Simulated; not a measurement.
# Bilayer T-TaSe2: surface electronic structure, part 4 of 4

How far below the vacuum do the levels of bilayer T-TaSe2 lie, and where along the normal do they sit? The plain 1×1 cell leaves out the charge-density wave that the real sheet forms. Spin–orbit coupling is left out of the bands unless a step names it.

DFT, LDA, plane-wave PAW, default files, scalar-relativistic.

So far, work function, upper face (eV): step 3 (relaxation) 5.00; step 4 (layer-resolved bands, DOS and potential) 5; step 5 (a slab without images along the normal) 5.00.

### Step 6. Other settings

This step: DFT, LDA, plane-wave PAW, default files, scalar-relativistic; changed: scf.occupations.method = "tetrahedron", basis.ecutrho_ratio = 8.

Some settings are changed to see whether the read-outs move.

Contents of input.yaml:

```yaml
crystal:
  lattice:
    - [3.5098476788, -3.0e-10, 0.0]
    - [-1.7549238391, 3.0396172534, 0.0]
    - [0.0, 0.0, 24.854616961]
  atoms:
    - { symbol: Se, position: [0.3333333333, 0.6666666667, 0.6787794625] }
    - { symbol: Ta, position: [0.0, 0.0, 0.6145729851] }
    - { symbol: Se, position: [0.6666666667, 0.3333333333, 0.550688804] }
    - { symbol: Se, position: [0.3333333333, 0.6666666667, 0.449311196] }
    - { symbol: Ta, position: [0.0, 0.0, 0.3854270149] }
    - { symbol: Se, position: [0.6666666667, 0.3333333333, 0.3212205375] }
kpoints:
  mp_grid: { grid: [12, 12, 1] }
scf:
  occupations: { method: tetrahedron }
  n_extra_bands: 8
hamiltonian:
  xc: lda
  pseudopotentials: { kind: paw }
output:
  forces: true
  write_potential: true
  volumetric_format: []
  dos:
    projected: true
    de: 0.05
    e_range: [-30, 12]
    method: { smearing: { sigma: 0.15, scheme: gaussian } }
basis:
  ecutrho_ratio: 8
```

Run with:

```console
$ dft run input.yaml --threads 4 --pin off --max-ram 8192MiB --backend cpu --events-out ev --progress --plain --runs-dir out
```

Numbers of over 12 decimals in the logs are rounded to 6 here.

Output:

```text
Warning: output.forces, output.stress, relax.cell or npt_langevin: where a Kohn–Sham band that disperses or a degenerate level is filled in part under the method tetrahedron, the forces or the stress that this run publishes need not agree with its energy (scf.occupations.method in the input reference, under Limitations); prefer a smearing scheme for the forces or the stress
[...]
Crystal: 6 atoms, lattice volume = 265.164 Å³
Basis set: ecut = 420 eV, 5165 PW (Γ)
Bands: 53, of which v1, the nominal top of the filled ones, is band 45 counted from 1 (44 counted from 0)
Symmetry: 12 space group operations
[...]
k-points: 19 of 144
[...]
SCF iter   1: F=—  HF=-40902.856992 eV  |F-HF|=—  |Δ(HF+E_count)|=         —  Δρ=3.46e-3  dr2=4.78e-2  ethr=1.77e-3  ⟨swp⟩=8.2  Hψ=3826  notcnv=0
[...]
SCF iter  11: F=-40902.847124 eV  HF=-40902.847124 eV  |F-HF|=3.64e-11  |Δ(HF+E_count)|=   1.67e-8  Δρ=1.08e-7  dr2=4.80e-11  ethr=1.00e-12  ⟨swp⟩=6.4  Hψ=5497  notcnv=0
SCF 1 converged in 11 iterations: F = -40902.847124 eV  dr2 = 4.80e-11
[...]
SCF converged after 11 iterations
Stability not checked: this state was not tested for a lower state beside it, because cold or Methfessel-Paxton smearing, or corrected tetrahedra, fill the levels in a way that the test cannot read (fill_not_monotonic; see scf.lower_state_search)
an eigenvalue changed by more than its tolerance at an iteration that met the thresholds in force, so the SCF went on 2 times: the last check found none over its tolerance
Free energy (F): -40902.847124 eV
[...]
Internal energy: -40902.847124 eV  (E = F + TS)
E sigma→0 (E₀):  -40902.847124 eV
Fermi energy:    3.196577 eV
[...]
--- Forces (eV/Å), atoms counted from 1 ---
  atom   1  Se     0.00000000    -0.00000000     0.14726437
  atom   2  Ta     0.00000000     0.00000000     0.06621468
  atom   3  Se     0.00000000     0.00000000     0.05128043
  atom   4  Se    -0.00000000    -0.00000000    -0.05128043
  atom   5  Ta    -0.00000000    -0.00000000    -0.06621468
  atom   6  Se    -0.00000000     0.00000000    -0.14726437
  max |Σ_I F_I| component: 2.78e-17 eV/Å
--- Band table (eV; the first three rows and the last of 19) ---
  k-point 0: bands = [... 41 lower, 2.7691, 3.0145, 3.0145, 3.2271, 3.2271, 3.2538, 3.2538, 3.3962, ... 4 higher]
  k-point 1: bands = [... 41 lower, 2.0546, 2.2471, 2.4647, 3.2591, 3.3474, 3.7449, 3.8191, 3.8364, ... 4 higher]
  k-point 2: bands = [... 41 lower, 1.6867, 1.9249, 1.9893, 3.0130, 3.1456, 4.2060, 4.2826, 4.3922, ... 4 higher]
  k-point 18: bands = [... 41 lower, 0.0400, 0.0400, 0.2289, 4.2525, 4.2987, 4.4565, 4.4565, 4.9866, ... 4 higher]
```

It took 5.4 s on 4 threads of Arm Neoverse V2, shared host; peak memory 0.86 GiB.

This step gave:

- free energy: -40902.8471 eV
- Fermi energy: 3.197 eV
- DOS at the Fermi level: 3.700 states/eV/cell
- work function, upper face: 5.009 eV
- work function, lower face: 5.009 eV

The DOS has structure finer than the step of the table below, so its rows give means over 1 eV, whole bins alone (the curve runs from -16.9 to 3.23 eV). Peaks (eV: height): total -13.2: 9.19, -3.6: 10.8, -2.2: 6.08, 2.2: 6.73; Se 4p -5.8: 2.56, -5.2: 3.96, -3.6: 6.78, -2.2: 4.60; Ta 5d -3.6: 3.49, 0.0: 2.82, 1.8: 4.94, 2.2: 5.37; Se 4s -13.2: 7.81; Ta 6s -14.5: 0.334, -5.9: 0.374, -5.2: 0.402, 2.2: 0.461.

* holds the states left over by the projection beside any projected weight of its own. DOS against E, zero at the Fermi level; means over each step; values in states/eV/cell:

```
E (eV)   total   Se 4p    Ta 5d    Se 4s   Ta 6s   Ta 6p*
   -16       0       0        0        0  6.1e-7        0
   -15   0.414  0.0103  0.00271    0.282   0.118  0.00122
   -14    2.43  0.0776    0.147     1.89   0.299   0.0140
   -13    5.15  0.0885    0.505     4.41   0.113   0.0347
   -12  7.6e-4  1.2e-5   2.5e-5   7.1e-4  3.0e-6   7.5e-6
   -11       0       0        0        0       0        0
   -10       0       0        0        0       0        0
    -9       0       0        0        0       0        0
    -8       0       0        0        0       0        0
    -7   0.233   0.144   0.0514  0.00570  0.0294  0.00174
    -6    2.85    1.87    0.586   0.0802   0.290   0.0272
    -5    4.20    2.90    0.866    0.154   0.206   0.0714
    -4    5.94    3.81     1.79    0.146  0.0922    0.103
    -3    5.61    3.73     1.60    0.142  0.0416   0.0985
    -2    4.02    3.14    0.703   0.0740  0.0236   0.0853
    -1    1.77   0.994    0.698   0.0269  0.0154   0.0330
     0    2.86   0.749     1.99   0.0357  0.0298   0.0639
     1    3.37    1.06     2.17   0.0208  0.0359   0.0790
     2    5.04   0.808     3.93   0.0204   0.194   0.0843
```

The two runs compared:

```
                               quantity  this run  base run  difference
         work function, upper face (eV)    5.0091         5     0.00910
         work function, lower face (eV)    5.0091         5     0.00910
DOS at the Fermi level (states/eV/cell)    3.7003    3.6929     0.00740
```

The work function move by 0.01 eV at most against the base run, so this change doesn't matter for them.

### Step 7. Results

* work function: 5.00 eV

The Fermi level of bilayer T-TaSe2 lies 5.00 eV below the vacuum. At 21.2 eV the valence spectrum has its highest listed peaks within 10.8 eV at 0.2 eV (Ta 5d), 2.2 eV (Se 4p) and 3.5 eV (Ta 5d). At 1486.7 eV the valence spectrum has its highest listed peaks within 13 eV at 0.2 eV (Ta 5d), 2.2 eV (Se 4p) and 3.5 eV (Se 4p). The shell named is the one with most of the intensity, cross sections included, not always the one with most states there. In the main run, from 1486.7 eV towards hard X-rays the Se 4s share grows by 14 points, as its cross section falls more slowly with photon energy than those of the shells it gains on. With Coulomb interaction cut along the normal, the work function stays within 0.02 eV. The structure comes from a computed Materials Project entry, not from a measurement. This material forms a charge-density wave below an ordering temperature, which the 1×1 cell can't hold. The in-plane lattice is the parent's, not this functional's own. Small or evenly spaced maxima in the DOS and spectra can be ripples of the k-mesh. Spin–orbit coupling is left out, which matters for the heavy atoms here.

[Logs are printed without paths, hosts, clocks, repeated set-up lines and the standing remarks that a program may print on its own settings, such as how far it seeks lower states.]

[Hosts, paths, dates, database ids (printed as entryN), source tags and the programs' standing remarks are cut or masked in the printed files.]

[Maps of the electrostatic potential energy from the program leave out the sawtooth potential of an applied field or a dipole correction, so their vacuum need not be flat; work functions include it.]
